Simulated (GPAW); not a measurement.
# SiO2 (Stishovite): what the settings do to the optical spectrum, part 2 of 2

How far do the settings move the optical read-outs of SiO2 (Stishovite)?

GPAW 26.7.0; DFT, PBE, plane-wave PAW (GPAW data sets), scalar-relativistic, RPA, optical limit.

So far, electronic dielectric constant ε∞, mean over x, y and z (by symmetry where fewer were run): step 4 (dielectric function, RPA) 3.30.

**7. Broadening, 0.5 eV**

The broadening is typed; it stands in for lifetimes and for the finite mesh, and it sets peak heights.

df.py

```python
from gpaw.response.df import DielectricFunction

df = DielectricFunction('full.gpw', frequencies={'type': 'nonlinear', 'domega0': 0.03, 'omega2': 8},
                        ecut=30,
                        eta=0.5,
                        nbands=34,
                        txt='df.txt')
for direction in ['x']:
    df.get_dielectric_function(xc='RPA', direction=direction, filename=f'df_{direction}.csv')
```

On the command line:

```sh
$ OMP_NUM_THREADS=1 python df.py
```

Numbers of over 12 decimals in the logs are rounded to 6 here.

Log:

```text
Using integrator: PointIntegrator
NonLinearFrequencyDescriptor(from 0.000 to 49.462 eV, 464 points)
Nonperiodic BCs:  [False False False]
Using integrator: PointIntegrator
NonLinearFrequencyDescriptor(from 0.000 to 49.462 eV, 464 points)
Nonperiodic BCs:  [False False False]

Calculating chi0 body with:
    Ground state adapter containing:
    Number of spins: 1
    Number of kpoints: 360
    Number of irreducible kpoints: 78
    Number of completely occupied states: 16
    Number of partially occupied states: 16

    Linear response parametrization:
    q_c: [0.0, 0.0, 0.0]
[...]
Calculating chi0 optical extensions with:
    Ground state adapter containing:
    Number of spins: 1
    Number of kpoints: 360
    Number of irreducible kpoints: 78
    Number of completely occupied states: 16
    Number of partially occupied states: 16

    Linear response parametrization:
    Number of frequency points: 464
    Planewave cutoff: 30.0
    Number of bands: 34
    Number of planewaves: 19
    Broadening (eta): 0.5
Integrating chi0 head and wings.

Symmetries of q_c:
    Direct symmetries (Uq -> q): 8
    Indirect symmetries (TUq -> q): 0
In total 8 allowed symmetries.

78 groups of equivalent kpoints. 78.333333% reduction.

Integral kind: spectral function wings
```

It took 10 s on 1 thread of Arm Neoverse V1, shared host; peak memory 0.21 GiB.

This step gave:

* electronic dielectric constant ε∞ along x: 3.242

The Im ε has structure finer than the step of the table below, so its rows give means over 1 eV, whole bins alone (the curve runs from 0 to 19.9 eV). Peaks (eV: height): base run 12.4: 5.14, 14.2: 5.93, 16.1: 6.26; broadening, 0.5 eV 15.9: 5.10.

The runs together. Im ε against photon energy; means over each step:

```csv
photon energy (eV),base run,"broadening, 0.5 eV"
1,0.00266,0.0133
2,0.00561,0.0279
3,0.00924,0.0459
4,0.0144,0.0711
5,0.0235,0.115
6,0.100,0.235
7,0.450,0.521
8,0.704,0.847
9,1.26,1.37
10,2.20,2.04
11,2.33,2.52
12,4.12,3.68
13,4.41,4.26
14,5.41,4.78
15,5.09,4.88
16,5.76,5.00
17,4.43,4.20
18,3.38,3.28
19,2.38,2.46
```

ε∞ along x hardly moves (3.245 to 3.242), at about the same cost with the bands' step included (this step alone took 10 s, against 10 s). The two runs hold different numbers of directions, so their times don't compare closely.

**8. ALDA kernel**

ALDA on top of RPA lets exchange and correlation respond too.

This step: DFT, PBE, plane-wave PAW (GPAW data sets), scalar-relativistic, linear-response TDDFT with the ALDA kernel, optical limit (GPAW 26.7.0).

df.py

```python
from gpaw.response.df import DielectricFunction

df = DielectricFunction('full.gpw', frequencies={'type': 'nonlinear', 'domega0': 0.03, 'omega2': 8},
                        ecut=30,
                        eta=0.1,
                        nbands=34,
                        txt='df.txt')
for direction in ['x']:
    df.get_dielectric_function(xc='ALDA', direction=direction, filename=f'df_{direction}.csv')
```

On the command line:

```sh
$ OMP_NUM_THREADS=1 python df.py
```

Log:

```text
Using integrator: PointIntegrator
NonLinearFrequencyDescriptor(from 0.000 to 49.462 eV, 464 points)
Nonperiodic BCs:  [False False False]
Using integrator: PointIntegrator
NonLinearFrequencyDescriptor(from 0.000 to 49.462 eV, 464 points)
Nonperiodic BCs:  [False False False]

Calculating chi0 body with:
    Ground state adapter containing:
    Number of spins: 1
    Number of kpoints: 360
    Number of irreducible kpoints: 78
    Number of completely occupied states: 16
    Number of partially occupied states: 16

    Linear response parametrization:
    q_c: [0.0, 0.0, 0.0]
[...]
Calculating chi0 optical extensions with:
    Ground state adapter containing:
    Number of spins: 1
    Number of kpoints: 360
    Number of irreducible kpoints: 78
    Number of completely occupied states: 16
    Number of partially occupied states: 16

    Linear response parametrization:
    Number of frequency points: 464
    Planewave cutoff: 30.0
    Number of bands: 34
    Number of planewaves: 19
    Broadening (eta): 0.1
Integrating chi0 head and wings.

Symmetries of q_c:
    Direct symmetries (Uq -> q): 8
    Indirect symmetries (TUq -> q): 0
In total 8 allowed symmetries.

78 groups of equivalent kpoints. 78.333333% reduction.

Integral kind: spectral function wings
```

Elapsed: 12 s, on 1 thread; peak memory 0.28 GiB.

This step gave:

```
electronic dielectric constant ε∞ along x : 3.250
```

The Im ε has structure finer than the step of the table below, so its rows give means over 1 eV, whole bins alone (the curve runs from 0 to 19.9 eV). Peaks (eV: height): base run 12.4: 5.14, 14.2: 5.93, 16.1: 6.26; ALDA kernel 12.4: 5.17, 14.2: 5.94, 16.1: 6.20.

The runs together. The Im ε by photon energy; means over each step:

```csv
photon energy (eV),base run,ALDA kernel
1,0.00266,0.00267
2,0.00561,0.00563
3,0.00924,0.00927
4,0.0144,0.0144
5,0.0235,0.0236
6,0.100,0.100
7,0.450,0.451
8,0.704,0.706
9,1.26,1.26
10,2.20,2.21
11,2.33,2.36
12,4.12,4.16
13,4.41,4.43
14,5.41,5.43
15,5.09,5.08
16,5.76,5.71
17,4.43,4.38
18,3.38,3.36
19,2.38,2.38
```

ε∞ along x stays at 3.25, at about the same cost with the bands' step included (this step alone took 12 s, against 10 s). The two runs hold different numbers of directions, so their times don't compare closely.

**9. The ladder**

Times include the step that made the bands; memory is that of the last step alone.

Times are for 1 thread of Arm Neoverse V1, shared host. Results by setting:

```csv
no.,run,electronic dielectric constant ε∞ along x,time,memory (GiB)
1,"dielectric function, RPA",3.245,92 s,0.21
2,"long-range kernel, α = 0.35 with scissors of 0.5 eV",3.306,93 s,0.21
3,scissors of 2 eV,2.963,92 s,0.21
4,"broadening, 0.5 eV",3.242,92 s,0.21
5,ALDA kernel,3.250,94 s,0.28
```

**10. Summary of results**

```yaml
electronic_dielectric_constant_eps_infinity_mean_over_x_y_and_z_by_symmetry_where_fewer_were_run_rpa: 3.30
```

ε∞ moves most in “scissors of 2 eV, E ∥ x” (-9 %) and “long-range kernel, α = 0.35 with scissors of 0.5 eV, E ∥ x” (+2 %). It changes by under 1 % in “ALDA kernel, E ∥ x” and “broadening, 0.5 eV, E ∥ x”. On the mesh the gap is 5.58 eV and the least direct gap 5.58 eV. Across the runs of step 9 the electronic dielectric constant ε∞ along x runs from 2.96 (scissors of 2 eV) to 3.31 (long-range kernel, α = 0.35 with scissors of 0.5 eV). In the base spectrum excitons and phonon-assisted transitions are missing; PBE gaps are as a rule too small, which pulls the onset down and ε∞ up. Long-range and bootstrap kernels model the attraction of electron and hole only roughly. In this version of GPAW the matrix elements of the optical limit are incomplete, which can lower ε − 1 by up to a tenth where first-row anions or d states rule, and shift it by more in d metals. In the base run the sum runs over mesh points 0.25 Å⁻¹ apart with no interpolation, so peaks are partly noise of the mesh and static values carry its error.

[Machine, clock and banner lines and Python warnings are left out of the logs.]

[Logs are printed without paths, hosts, clocks, repeated set-up lines and the standing remarks that a program may print on its own settings, such as how far it seeks lower states.]

[Hosts, paths, dates, database ids (printed as entryN), source tags and the programs' standing remarks are cut or masked in the printed files.]
